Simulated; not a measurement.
## A ladder of settings on rapidly quenched Fe28Mg34Si38 (at. %) (92 atoms)

The cell holds 92 atoms: 26 Fe, 31 Mg and 35 Si. Its edges and angles: a = 12.311 Å, b = 12.311 Å, c = 12.311 Å, α = 90.0°, β = 90.0°, γ = 90.0°. 92 atoms (26 Fe, 31 Mg, 35 Si) placed at random at 2.94 g/cm^3, melted at 2000 K for 10 ps at fixed volume with the MEAM Al-Si-Mg-Cu-Fe potential (Jelinek et al., Phys. Rev. B 85, 245102 (2012)). Quenched from 2000 K to 300 K at 100 K/ps and zero pressure, held 5 ps.

| Quantity | Value |
| --- | --- |
| method | Kohn-Sham DFT, PBE, PAW (set soft_2), plane waves (and 3 further levels or steps) |
| program | unnamed code |
| settings of one run | cutoff 420 eV, 1×1×1 k-mesh, Fermi-Dirac occupations, smearing width 0.025 eV, collinear spin, starting moments on Fe, summing to 57.2 μB |
| cost | 6 runs, 26 min in all on 4 threads of Arm Neoverse V2, shared host (the runs of this entry) |
| notes | The run is spin-polarised, with a total moment of 47.02 μB a cell (absolute 55.13). One k-point samples the zone, so gaps and level spacings can miss the band edges. The program’s warnings: stability check not made. 12 levels are partly filled, by over 2 % (at Γ alone): no clear gap opens at this level. Levels of broken or missing bonds inside a gap of the host would look the same. The pressure of -3.2 GPa is that of one thermal frame, in which the classical model’s bond lengths enter as well as the volume, without the kinetic term. Sampling is at Γ alone, for a cell whose shortest periodic width is 12 Å, which is coarse for a cell with partly filled levels. |
| free energy per atom | -2156.1054 eV/atom |
| pressure | -3.177 GPa |
| r.m.s. force component | 0.5467 eV/Å |
| wall time of the 6 DFT runs | 26 min |

Tightening the reference moves its forces by 0.0017 % with the preset high at the same cutoff, within the tolerance. No finished run tests a higher cutoff or a denser k-mesh on its own, so convergence there is open, and in a cell without a clear gap sampling can be the largest error. Functional LDA (43 %) can't be judged, since the magnetic state or the way of reaching it differed too. Among the changes of functional, dispersion, potentials or spin set against this reference that can be judged, functional RPBE moves the forces most, by 74 meV/Å r.m.s. (13 %). Left aside here: functional LDA (233 meV/Å).

[Hosts, paths, dates, database ids (printed as entryN), source tags and the programs' standing remarks are cut or masked in the printed files.]
